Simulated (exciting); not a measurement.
**Electron–core-hole interaction in the Be K spectrum of BeSe**

Wanted: the near-edge spectrum and the bound core excitons at the Be K edge of BeSe.

Program: exciting sodium. Level of theory: X-ray absorption, core-level Bethe-Salpeter equation, exchange and statically screened direct term, Tamm-Dancoff, all-electron LAPW+lo LDA. Results are calculated unless marked as measured.

Most raw output is cut from this account.

The database entry behind the starting cell differs from later determinations by our own check (about 1.3 % short), so it need not match the best structure at ambient conditions.

### 1. The structure

Symmetry: F-43m, No. 216, cubic system. The conventional cell has a = 5.070 Å, b = 5.070 Å, c = 5.070 Å, α = 90.00°, β = 90.00°, γ = 90.00°. Se has 4 Be at 2.20 Å nearest. Nearest to Be lie 4 Se at 2.20 Å. Farther neighbours and most contacts between anions are not listed.

Structure file:

```
Se Be
1.0
     0.00000    2.53500    2.53500
     2.53500    0.00000    2.53500
     2.53500    2.53500    0.00000
Se Be
1 1
Cartesian
  3.8025 3.8025 3.8025
  0.0000 0.0000 0.0000
```

Differences between curves are given as r.m.s. difference over r.m.s. height.

### 2. Ground state

The species files are the program's own, with muffin-tin radii set in the input.

File input.xml:

```
<input>
  <title>BeSe</title>
  <structure speciespath="." autormt="false" epslat="1.0e-5">
    <crystal>
      <basevect>0.0000000000 4.7904557250 4.7904557250</basevect>
      <basevect>4.7904557250 0.0000000000 4.7904557250</basevect>
      <basevect>4.7904557250 4.7904557250 0.0000000000</basevect>
    </crystal>
    <species speciesfile="Se.xml" rmt="2.240">
      <atom coord="0.7500000000 0.7500000000 0.7500000000"/>
    </species>
    <species speciesfile="Be.xml" rmt="1.784">
      <atom coord="0.0000000000 0.0000000000 0.0000000000"/>
    </species>
  </structure>
  <groundstate do="fromscratch" xctype="LDA_PW" ngridk="5 5 5" rgkmax="7" gmaxvr="14" nempty="8" swidth="0.001" maxscl="100" epsengy="1e-5"/>
</input>
```

The run is started by

```console
$ OMP_NUM_THREADS=1 mpirun -n 2 exciting
```

The job ended after 53 s (2 MPI ranks of Intel Xeon at 2.50GHz (Skylake/Cascade Lake), shared host).

The mesh shows a gap of 2.65 eV. Core levels (Dirac, from the valence top):

```
atom  level  energy (eV)
  Se  2s1/2      -1597.5
  Se  2p1/2      -1433.8
  Se  2p3/2      -1392.2
  Se  3s1/2       -206.1
  Se  3p1/2       -150.1
  Se  3p3/2       -144.2
  Be  1s1/2        -98.2
```

### 3. A richer basis for the empty states

Each species file gets more local orbitals, built from u and its energy derivative at 0.15 Ha and u at 0.9 Ha.

input.xml is that of step 2.

File SPECIES.xml, added lines:

```
<lo l="L">  <!-- L = 0, 1, 2 -->
  <wf matchingOrder="0" trialEnergy="0.1500" searchE="false"/>
  <wf matchingOrder="1" trialEnergy="0.1500" searchE="false"/>
  <wf matchingOrder="0" trialEnergy="0.9000" searchE="false"/>
</lo>
```

The run is started by

```console
$ OMP_NUM_THREADS=1 mpirun -n 2 exciting
```

The job ended after 42 s (2 MPI ranks).

Against the first ground state the total energy moves by -3 meV an atom and the gap by -0.01 eV.

### 4. Screening, kernels and BSE for Be atom 2

The absorber has 4 Se at 2.20 Å (tetrahedral, site symmetry -43m).

Edit input.xml of step 3 so:

```diff
@@ -15,3 +15,20 @@
   </structure>
-  <groundstate do="fromscratch" xctype="LDA_PW" ngridk="5 5 5" rgkmax="7" gmaxvr="14" nempty="8" swidth="0.001" maxscl="100" epsengy="1e-5"/>
+  <groundstate do="skip" xctype="LDA_PW" ngridk="5 5 5" rgkmax="7" gmaxvr="14" nempty="8" swidth="0.001" maxscl="100" epsengy="1e-5"/>
+  <xs xstype="BSE" ngridk="5 5 5" ngridq="5 5 5" vkloff="0.097 0.273 0.493" rgkmax="7" nempty="18" gqmax="3" lmaxapwwf="5" lmaxemat="2" broad="0.01654" tevout="true">
+    <energywindow intv="3.263 4.880" points="440"/>
+    <screening screentype="full" nempty="34"/>
+    <BSE xas="true" xasspecies="2" xasatom="1" xasedge="K" bsetype="singlet" nstlxas="1 14"/>
+    <qpointset>
+      <qpoint>0 0 0</qpoint>
+    </qpointset>
+    <plan>
+      <doonly task="xsgeneigvec"/>
+      <doonly task="writepmatxs"/>
+      <doonly task="scrgeneigvec"/>
+      <doonly task="scrwritepmat"/>
+      <doonly task="screen"/>
+      <doonly task="scrcoulint"/>
+      <doonly task="exccoulint"/>
+    </plan>
+  </xs>
 </input>
```

File input.xml for the last start (plan only):

```
  <plan>
    <doonly task="bse"/>
  </plan>
```

The run is started by

```console
$ OMP_NUM_THREADS=1 mpirun -n 2 exciting
$ OMP_NUM_THREADS=2 exciting
```

Elapsed: 38 min, on 2 MPI ranks.

Wall time by task: xsgeneigvec 18 s, writepmatxs 43 s, scrgeneigvec 15 s, scrwritepmat 9.5 s, screen 6.6 min, scrcoulint 18 min, exccoulint 10 min, bse 83 s.

The Be K spectrum of Be atom 2 (energy from the Kohn–Sham onset, core level to the lowest empty state found on the meshes used, 100.65 eV; the shifted mesh sets it, since it comes nearer the band minimum than the ground-state mesh; Im ε scaled to the maximum of the singlet run; cut below the end of the band set):

```
E (eV)  Im ε
  -4.0  0.02
  -3.5  0.03
  -3.0  0.04
  -2.5  0.05
  -2.0  0.08
  -1.5  0.13
  -1.0  0.27
  -0.5  0.66
   0.0  1.00
   0.5  0.94
   1.0  0.71
   1.5  0.50
   2.0  0.39
   2.5  0.34
   3.0  0.31
   3.5  0.29
   4.0  0.27
   4.5  0.26
   5.0  0.27
   5.5  0.25
   6.0  0.24
   6.5  0.21
   7.0  0.18
   7.5  0.19
   8.0  0.20
   8.5  0.22
   9.0  0.24
   9.5  0.24
  10.0  0.24
  10.5  0.24
  11.0  0.23
  11.5  0.19
  12.0  0.15
  12.5  0.14
  13.0  0.11
  13.5  0.08
  14.0  0.07
  14.5  0.07
  15.0  0.07
  15.5  0.07
  16.0  0.08
  16.5  0.08
  17.0  0.08
  17.5  0.09
  18.0  0.10
  18.5  0.10
```

Maxima (height): 0.0 eV (1.00) and 9.8 eV (0.24).

The Hamiltonian has 3500 rows. The lowest groups of eigenvalues and the brightest ones, on the scale above. Core spinors bring spin-forbidden partners, so dark means forbidden by spin or by symmetry, and the shifted mesh splits states that symmetry would keep together:

```
energy (eV)  states within 10 meV  relative strength
     -0.586                     1               dark
     -0.467                     1               0.46
     -0.443                     1               dark
     -0.413                     1               dark
     -0.249                     1               0.89
     -0.200                     1               1.00
      0.013                     1               0.91
      0.452                     1               0.38
      0.475                     1               0.66
      0.499                     1               0.27
```

### 5. Independent particles

Edit input.xml of step 4 so:

```diff
@@ -19,3 +19,3 @@
     <screening screentype="full" nempty="34"/>
-    <BSE xas="true" xasspecies="2" xasatom="1" xasedge="K" bsetype="singlet" nstlxas="1 14"/>
+    <BSE xas="true" xasspecies="2" xasatom="1" xasedge="K" bsetype="IP" nstlxas="1 14"/>
     <qpointset>
@@ -24,9 +24,3 @@
     <plan>
-      <doonly task="xsgeneigvec"/>
-      <doonly task="writepmatxs"/>
-      <doonly task="scrgeneigvec"/>
-      <doonly task="scrwritepmat"/>
-      <doonly task="screen"/>
-      <doonly task="scrcoulint"/>
-      <doonly task="exccoulint"/>
+      <doonly task="bse"/>
     </plan>
```

The run is started by

```console
$ OMP_NUM_THREADS=2 exciting
```

Wall time 3 s (2 threads).

Maxima (height): 3.5 eV (0.37), 5.8 eV (0.32), 6.9 eV (0.32), 12.1 eV (0.40) and 13.1 eV (0.41). The spectrum differs from the singlet run by 82 % r.m.s. The highest maximum lies at 13.1 eV (0.41), against 0.0 eV (1.00).

### 6. Exchange alone

Edit input.xml of step 5 so:

```diff
@@ -19,3 +19,3 @@
     <screening screentype="full" nempty="34"/>
-    <BSE xas="true" xasspecies="2" xasatom="1" xasedge="K" bsetype="IP" nstlxas="1 14"/>
+    <BSE xas="true" xasspecies="2" xasatom="1" xasedge="K" bsetype="RPA" nstlxas="1 14"/>
     <qpointset>
```

The run is started by

```console
$ OMP_NUM_THREADS=2 exciting
```

Wall time 82 s (2 threads).

Maxima (height): 3.7 eV (0.31), 5.9 eV (0.29), 7.0 eV (0.30) and 13.4 eV (0.47). The spectrum differs from the independent-particle run by 14 % r.m.s. The highest maximum lies at 13.4 eV (0.47), against 13.1 eV (0.41).

### 7. The levels of theory side by side

```
  level  curve passes 0.15 (eV)  highest maximum (eV)  its height
     IP                     1.4                  13.1        0.41
    RPA                     1.7                  13.4        0.47
singlet                    -1.4                   0.0        1.00
```

```
E (eV)    IP   RPA  singlet
  -4.0  0.01  0.01     0.02
  -3.0  0.01  0.01     0.04
  -2.0  0.01  0.01     0.08
  -1.0  0.02  0.02     0.27
   0.0  0.04  0.03     1.00
   1.0  0.11  0.08     0.71
   2.0  0.25  0.18     0.39
   3.0  0.33  0.26     0.31
   4.0  0.35  0.30     0.27
   5.0  0.30  0.27     0.27
   6.0  0.31  0.29     0.24
   7.0  0.32  0.30     0.18
   8.0  0.25  0.24     0.20
   9.0  0.23  0.22     0.24
  10.0  0.25  0.23     0.24
  11.0  0.29  0.26     0.23
  12.0  0.40  0.37     0.15
  13.0  0.41  0.43     0.11
  14.0  0.25  0.34     0.07
  15.0  0.16  0.20     0.07
  16.0  0.14  0.16     0.08
  17.0  0.13  0.14     0.08
  18.0  0.15  0.16     0.10
```

### 8. What came out

| Quantity | Value |
| --- | --- |
| absorber and edge | Be K, atom 2 |
| surroundings | 4 Se at 2.20 Å (tetrahedral, site symmetry -43m) |
| first bright state | -0.47 eV from the Kohn–Sham onset, on this mesh |
| highest maximum | 0.0 eV |
| cost of the BSE run | 38 min on 2 MPI ranks of Intel Xeon at 2.50GHz (Skylake/Cascade Lake), shared host; the last task ran on as many threads |

Is a core exciton bound? Undecided on this mesh: the first bright state (over 5 % of the brightest) lies at -0.47 eV from the Kohn–Sham onset; weaker or dark states reach down to -0.59 eV. Exchange alone changes the independent-particle spectrum by 14 % r.m.s. A mesh of 125 points doesn't converge binding energies. The kernel cutoff is low for a compact core orbital, so the effect of exchange is a lower bound. The zero comes from the shifted mesh, which comes near the band minimum without meeting it. The Kohn–Sham onset, 101 eV, is no photon energy (tabulated edge of the element: 111.5 eV): the scale needs a rigid shift. No quasiparticle correction widens the gap or stretches the bands. Vibrations and energy-dependent lifetimes are left out. The structure is a published determination, not relaxed.

[Logs are printed without paths, hosts, clocks, repeated set-up lines and the standing remarks that a program may print on its own settings, such as how far it seeks lower states.]

[Hosts, paths, dates, database ids (printed as entryN), source tags and the programs' standing remarks are cut or masked in the printed files.]
